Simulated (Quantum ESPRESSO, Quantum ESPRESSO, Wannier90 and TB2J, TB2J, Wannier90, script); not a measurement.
# TB2J couplings of CoO against self-consistent energies

Aim: exchange couplings of CoO from a Wannier model, and a test of them on the energies of other orders.

Main program and level: Quantum ESPRESSO, Wannier90 and TB2J; PBE with U = 3.5 eV on Co, plane waves, collinear spins.

### 1. The structure

The structure is trigonal, space group R-3m (No. 166). The conventional cell has a = 3.011 Å, b = 3.011 Å, c = 7.320 Å, α = 90.00°, β = 90.00°, γ = 120.00°. Nearest to Co lie 6 O at 2.12 Å. Nearest to O lie 6 Co at 2.12 Å. Farther neighbours and most contacts between anions are not listed.

The cell is taken from the Materials Project. The cell comes from a database of computed structures and need not be a phase that has been made.

### 2. Collinear state

Isotropic couplings come from the two spin channels of a collinear state, so this run has no spin–orbit coupling. It also sets the energy scale for the windows.

Starting order: parallel moments.

The input, scf.in:

```
&control
  calculation = 'scf', prefix = 'w', outdir = './tmp', pseudo_dir = './pseudo'
/
&system
  ibrav = 0, nat = 2, ntyp = 2
  ecutwfc = 82
  occupations = 'smearing', smearing = 'mv', degauss = 0.009996
  nbnd = 17
  nspin = 2
  starting_magnetization(1) = 0.265
/
&electrons
  conv_thr = 1e-09, mixing_beta = 0.4, mixing_mode = 'plain', electron_maxstep = 100
/
CELL_PARAMETERS angstrom
 1.50546954 0.86918325 2.43992691
 -1.50546954 0.86918325 2.43992691
 0.00000000 -1.73836649 2.43992691
ATOMIC_SPECIES
 Co 1.0 Co.upf
 O 1.0 O.upf
ATOMIC_POSITIONS crystal
 Co 0.00000000 0.00000000 0.00000000
 O 0.50000000 0.50000000 0.50000000
K_POINTS automatic
 6 6 6 0 0 0
HUBBARD ortho-atomic
 U Co-3d 3.5
```

Started as:

```bash
$ OMP_NUM_THREADS=1 mpirun -n 4 pw.x -nk 4 -in scf.in > scf.out
```

Numbers of over 12 decimals in the logs are rounded to 6 here.

Log:

```text
[excerpt: banner, timings and solver notes left out]
Program PWSCF v.7.5 starts
     bravais-lattice index     =            0
     lattice parameter (alat)  =       5.6613  a.u.
     unit-cell volume          =     129.2730 (a.u.)^3
     number of atoms/cell      =            2
     number of atomic types    =            2
     number of electrons       =        23.00
     number of Kohn-Sham states=           17
     kinetic-energy cutoff     =      82.0000  Ry
     charge density cutoff     =     328.0000  Ry
     scf convergence threshold =      1.0E-09
     mixing beta               =       0.4000
     number of iterations used =            8  plain     mixing
     Exchange-correlation= PBE
                           (   1   4   3   4   0   0   0)
     Hubbard projectors: ortho-atomic
     Hubbard parameters of DFT+U (Dudarev formulation) in eV:
     U(Co-3d) =  3.5000
     Internal variables: lda_plus_u =T, lda_plus_u_kind = 0
     Internal variables: orbital_resolved =F, hub_pot_fix =F, apply_U = F
     celldm(1)=   5.661350  celldm(2)=   0.000000  celldm(3)=   0.000000
     celldm(4)=   0.000000  celldm(5)=   0.000000  celldm(6)=   0.000000
     crystal axes: (cart. coord. in units of alat)
               a(1) = (   0.502517   0.290128   0.814434 )
               a(2) = (  -0.502517   0.290128   0.814434 )
               a(3) = (   0.000000  -0.580257   0.814434 )
     reciprocal axes: (cart. coord. in units 2 pi/alat)
               b(1) = (  0.994991  0.574458  0.409282 )
               b(2) = ( -0.994991  0.574458  0.409282 )
               b(3) = (  0.000000 -1.148917  0.409282 )
     PseudoPot. # 1 for Co read from file:
     ./pseudo/Co.upf
     Pseudo is Norm-conserving + core correction, Zval = 17.0
     Generated using ONCVPSP code by D. R. Hamann
     PseudoPot. # 2 for O  read from file:
     ./pseudo/O.upf
     Pseudo is Norm-conserving + core correction, Zval =  6.0
     Generated using ONCVPSP code by D. R. Hamann
     atomic species   valence    mass     pseudopotential
     Co               17.00     1.00000     Co( 1.00)
     O                 6.00     1.00000     O ( 1.00)
     Starting magnetic structure
     atomic species   magnetization
     Co              0.265
     O               0.000
     12 Sym. Ops., with inversion, found
[... cut ...]
    13.1742  13.5486  13.6647  16.8136  18.0126  20.8787  24.6542  26.5045
    29.1867
          k = 0.0000 0.7659 0.1364 (  1616 PWs)   bands (ev):
   -79.8435 -43.0651 -43.0539 -43.0354  -4.0101   7.9512   8.3826  10.0135
    13.0767  13.3568  13.7297  16.6634  17.5404  23.2093  23.6705  24.6414
    29.6581
          k = 0.8292 0.4787-0.2729 (  1622 PWs)   bands (ev):
   -79.8443 -43.0754 -43.0371 -43.0337  -4.1370   7.0446   9.4219   9.9405
    13.1202  13.5313  13.7465  17.3866  17.5255  21.1187  24.2427  26.5785
    28.8966
          k = 0.8292 0.2872-0.2046 (  1622 PWs)   bands (ev):
   -79.8435 -43.0698 -43.0478 -43.0374  -4.0069   7.7305   8.8033   9.7732
    13.2430  13.2685  13.6953  16.7587  17.3733  23.1219  23.6565  25.2731
    28.6350
          k = 0.0000 0.0000-0.6139 (  1622 PWs)   bands (ev):
   -79.8448 -43.0805 -43.0308 -43.0308  -4.1635   6.5102   9.8245   9.8245
    13.4909  13.4909  13.8138  18.0249  18.0249  19.5716  24.5050  28.1523
    28.1523
     the Fermi energy is    13.6060 ev
!    total energy              =    -338.94523487 Ry
     estimated scf accuracy    <          2.7E-10 Ry
     smearing contrib. (-TS)   =      -0.00119893 Ry
     internal energy E=F+TS    =    -338.94403594 Ry
     The total energy is F=E-TS. E is the sum of the following terms:
     one-electron contribution =    -152.11330818 Ry
     hartree contribution      =      90.89024424 Ry
     xc contribution           =     -64.48819919 Ry
     ewald contribution        =    -213.34335940 Ry
     Hubbard energy            =       0.11058659 Ry
     total magnetization       =     2.79 Bohr mag/cell
     absolute magnetization    =     2.81 Bohr mag/cell
     convergence has been achieved in  18 iterations
     XML data file, charge density, pseudopotentials, collected wavefunctions
     Called by init_run:
     Called by electrons:
     Called by c_bands:
     Called by *egterg:
     Called by h_psi:
                                        0.00s GPU  (     810 calls)
     General routines
     Parallel routines
     Hubbard U routines
=------------------------------------------------------------------------------=
   JOB DONE.
=------------------------------------------------------------------------------=
=------------------------------------------------------------------------------=
   JOB DONE.
=------------------------------------------------------------------------------=
```

It took 15 s on 4 MPI ranks of Arm Neoverse V1, shared host; 58 s of CPU time.

Read from the output:

```
Fermi energy           : 13.61 eV
magnetization          : 2.79 μB
absolute magnetization : 2.81 μB
```

Spin moment in the sphere by atom:

| atom | spin moment in the sphere (μB) |
| --- | --- |
| Co1 | 2.48 |
| O2 | 0.21 |

The run ends ferromagnetic, in the typed pattern.

### 3. Non-self-consistent run

This interface needs every point of a uniform mesh, without symmetry, and many empty states for the outer window.

The input, nscf.in:

```
&control
  calculation = 'nscf', prefix = 'w', outdir = './tmp', pseudo_dir = './pseudo', verbosity = 'low'
/
&system
  ibrav = 0, nat = 2, ntyp = 2
  ecutwfc = 82
  occupations = 'smearing', smearing = 'mv', degauss = 0.009996
  nbnd = 21
  nspin = 2
  starting_magnetization(1) = 0.265
  nosym = .true., noinv = .true.
/
&electrons
  conv_thr = 1e-09, mixing_beta = 0.4, mixing_mode = 'plain', electron_maxstep = 100, diago_full_acc = .true.
/
CELL_PARAMETERS angstrom
 1.50546954 0.86918325 2.43992691
 -1.50546954 0.86918325 2.43992691
 0.00000000 -1.73836649 2.43992691
ATOMIC_SPECIES
 Co 1.0 Co.upf
 O 1.0 O.upf
ATOMIC_POSITIONS crystal
 Co 0.00000000 0.00000000 0.00000000
 O 0.50000000 0.50000000 0.50000000
K_POINTS crystal
216
 0.0000000000 0.0000000000 0.0000000000 0.00462963
 0.0000000000 0.0000000000 0.1666666667 0.00462963
 0.0000000000 0.0000000000 0.3333333333 0.00462963
 ... (the rest of the uniform mesh)
HUBBARD ortho-atomic
 U Co-3d 3.5
```

Started as:

```bash
$ OMP_NUM_THREADS=1 mpirun -n 4 pw.x -nk 4 -in nscf.in > nscf.out
```

Log:

```text
[excerpt: banner, timings and solver notes left out]
[banner, memory and clock lines left out]
     bravais-lattice index     =            0
     lattice parameter (alat)  =       5.6613  a.u.
     unit-cell volume          =     129.2730 (a.u.)^3
     number of atoms/cell      =            2
     number of atomic types    =            2
     number of electrons       =        23.00
     number of Kohn-Sham states=           21
     kinetic-energy cutoff     =      82.0000  Ry
     charge density cutoff     =     328.0000  Ry
[...]
0.000 -0.283  0.000 -0.000  0.527
     Number of occupied Hubbard levels =    7.3799
     Atomic wfc used for Hubbard projectors are orthogonalized
     Starting wfcs are   14 randomized atomic wfcs +    7 random wfcs
     Band Structure Calculation
     End of band structure calculation
     Number of k-points >= 100: set verbosity='high' to print the bands.
     the Fermi energy is    13.6059 ev
     (compare with:    13.6060 eV, computed in scf)
     XML data file, pseudopotentials, collected wavefunctions
                                        0.00s GPU  (    3628 calls)
     Hubbard U routines
     Hubbard U routines
```

It took 40 s on 4 MPI ranks; 2.7 min of CPU time.

### 4. The interface to Wannier90, spin up

Overlaps and projections are written for Wannier90; the same call with spin_component = 'down' serves the other channel.

The input, pw2wan.in:

```
&inputpp
  outdir = './tmp', prefix = 'w', seedname = 'w_up'
  write_mmn = .true., write_amn = .true., spin_component = 'up'
/
```

Started as:

```bash
$ OMP_NUM_THREADS=1 mpirun -n 4 pw2wannier90.x -in pw2wan.in > pw2wannier90_up.out
```

Log:

```text
[excerpt: banner, timings and solver notes left out]
[banner, memory and clock lines left out]
     Reading nscf_save data
     ./tmp/w.save/
     IMPORTANT: XC functional enforced from input :
     Exchange-correlation= PBE
                           (   1   4   3   4   0   0   0)
     Any further DFT definition will be discarded
     Please, verify this is what you really want
     Reading collected, re-writing distributed wavefunctions
      Spin CASE ( up )
  Wannier mode is: standalone
  -----------------
  *** Reading nnkp
  -----------------
[...]
0.000000    0.000000    0.000000  2  2  1    1.000000
[... cut ...]
  Reading data about k-point neighbours
  All neighbours are found
  Opening pp-files
  *** Compute  A projections
  Number of local k points =      432
     431     432
  AMN calculated
  ---------------
  *** Compute  M
  ---------------
  Number of local k points =      432
     431     432
  MMN calculated
  *** Orbital terms are not computed
  *** SHC terms are not computed
  ----------------
  *** Write bands
  ----------------
  *** Plot info is not printed
  *** Parity info is not printed
  ------------
  *** Stop pp
  ------------
     Internal routines:
     Internal routines:
```

Wall time 13 s (4 MPI ranks).

### 5. Wannier90, spin up

The subspace is chosen for smoothness across the zone with the frozen states kept; with no localisation steps the functions are the projections of the trial orbitals on that subspace.

The input, w_up.win:

```
num_wann = 10
num_bands = 17
exclude_bands = 1-4
dis_win_max = 35.96
dis_froz_max = 16.61
dis_num_iter = 200
dis_conv_tol = 1e-7
dis_mix_ratio = 0.8
num_iter = 0
conv_tol = 1e-6
conv_window = 4
num_print_cycles = 50
guiding_centres = true
write_hr = true
write_xyz = true
begin projections
f=0.000000,0.000000,0.000000:s;d
f=0.500000,0.500000,0.500000:s;p
end projections
begin unit_cell_cart
ang
 1.50546954 0.86918325 2.43992691
 -1.50546954 0.86918325 2.43992691
 0.00000000 -1.73836649 2.43992691
end unit_cell_cart
begin atoms_frac
Co 0.00000000 0.00000000 0.00000000
O 0.50000000 0.50000000 0.50000000
end atoms_frac
mp_grid = 6 6 6
begin kpoints
 0.0000000000 0.0000000000 0.0000000000
 0.0000000000 0.0000000000 0.1666666667
 0.0000000000 0.0000000000 0.3333333333
 ... (the rest of the uniform mesh)
end kpoints
```

Started as:

```bash
$ OMP_NUM_THREADS=1 mpirun -n 4 wannier90.x w_up > wannier90_up.out
```

Log:

```text
[excerpt: banners, tables of k-points and intermediate centres left out]
                                    SYSTEM
                                    ------
                              Lattice Vectors (Ang)
                    a_1     1.505470   0.869183   2.439927
                    a_2    -1.505470   0.869183   2.439927
                    a_3     0.000000  -1.738366   2.439927
                   Unit Cell Volume:      19.15629  (Ang^3)
                        Reciprocal-Space Vectors (Ang^-1)
                    b_1     2.086786   1.204806   0.858384
[...]
 All done: wannier90 exiting
```

Read from the output:

```yaml
gauge_invariant_spread: 5.672 Å²
diagonal_spread: 0 Å²
off_diagonal_spread: 1.513 Å²
total_spread: 7.185 Å²
```

Interpolated by postw90 (geninterp) along a path through the zone, the model misses the run's bands near the Fermi energy by 3 meV r.m.s. (10 meV at most).

### 6. Wannier90, spin down

w_dn.win is the same file as w_up.win; the overlaps are those of the other spin channel.

Started as:

```bash
$ OMP_NUM_THREADS=1 mpirun -n 4 wannier90.x w_dn > wannier90_dn.out
```

Log:

```text
[excerpt: banners, tables of k-points and intermediate centres left out]
                                    SYSTEM
                                    ------
                              Lattice Vectors (Ang)
                    a_1     1.505470   0.869183   2.439927
                    a_2    -1.505470   0.869183   2.439927
                    a_3     0.000000  -1.738366   2.439927
                   Unit Cell Volume:      19.15629  (Ang^3)
                        Reciprocal-Space Vectors (Ang^-1)
                    b_1     2.086786   1.204806   0.858384
[...]
 All done: wannier90 exiting
```

This step gave:

| Property | Result |
| --- | --- |
| gauge-invariant spread | 5.871 Å² |
| diagonal spread | 0 Å² |
| off-diagonal spread | 1.522 Å² |
| total spread | 7.393 Å² |

Interpolated by postw90 (geninterp) along a path through the zone, the model misses the run's bands near the Fermi energy by 1.3 meV r.m.s. (4.9 meV at most).

### 7. Couplings by TB2J, mesh 9×9×9

TB2J builds Green's functions from the two spin models and rotates the on-site exchange splitting of each magnetic atom.

Started as:

```bash
$ OMP_NUM_THREADS=1 wann2J.py --posfile POSCAR --efermi 13.6060 --kmesh 9 9 9 --elements Co --prefix_up w_up --prefix_down w_dn --emin -20.6 --nz 60 --rcut 8 --np 1 --output_path TB2J_results > tb2j.out
```

Log:

```text
TB2J version 0.9.22
Copyright (C) 2018-2026  TB2J group.
This software is distributed with the 2-Clause BSD License, without any warranty. For more details, see the LICENSE file delivered with this software.
Reading atomic structure from file ./POSCAR.
Reading Wannier90 hamiltonian: spin up.
Reading Wannier90 hamiltonian: spin down.
Starting to calculate exchange.
Using CPU for calculation.
starting to prepare eigenvalues and eigenvectors for 729 k-points...
Finished preparing eigenvalues and eigenvectors.
starting to prepare eigenvalues and eigenvectors for 729 k-points...
Finished preparing eigenvalues and eigenvectors.
A gap is found at -19.929574, set emin to it.
Green's function Calculation started.
All calculation finished. The results are in TB2J_results directory.
```

The first shells (meV; mean, least and largest); the sums below use all pairs:

| pair | distance (Å) | pairs | mean | least | largest |
| --- | --- | --- | --- | --- | --- |
| Co-Co | 2.996 | 6 | 1.12 | 1.11 | 1.15 |
| Co-Co | 3.011 | 6 | 0.224 | 0.212 | 0.248 |
| Co-Co | 4.247 | 6 | -2.97 | -3.06 | -2.93 |
| Co-Co | 5.180 | 6 | 0.0145 | 0.0132 | 0.0152 |
| Co-Co | 5.206 | 12 | -0.00140 | -0.0064 | 0.0014 |
| Co-Co | 5.215 | 6 | 0.0365 | 0.0358 | 0.0368 |
| Co-Co | 5.992 | 6 | 0.0792 | 0.0734 | 0.0908 |
| Co-Co | 6.022 | 6 | 0.0961 | 0.0881 | 0.112 |

A run on the coarser mesh 7×7×7 gave 0.825 meV for the first shell, so the couplings aren't converged in the mesh.

(Part 1 of 2 ends here.)

[Logs and program files are shortened in this print: banners, set-up blocks, solver, clock and traceback lines can be left out without a mark of their own.]

[Logs are printed without paths, hosts, clocks, repeated set-up lines and the standing remarks that a program may print on its own settings, such as how far it seeks lower states.]

[Hosts, paths, dates, database ids (printed as entryN), source tags and the programs' standing remarks are cut or masked in the printed files.]

[Where a cell is said to come from a database of computed structures, the database is the Materials Project.]

[Lattice constants of own cells that a recipe calls measured were typed without a cited source.]
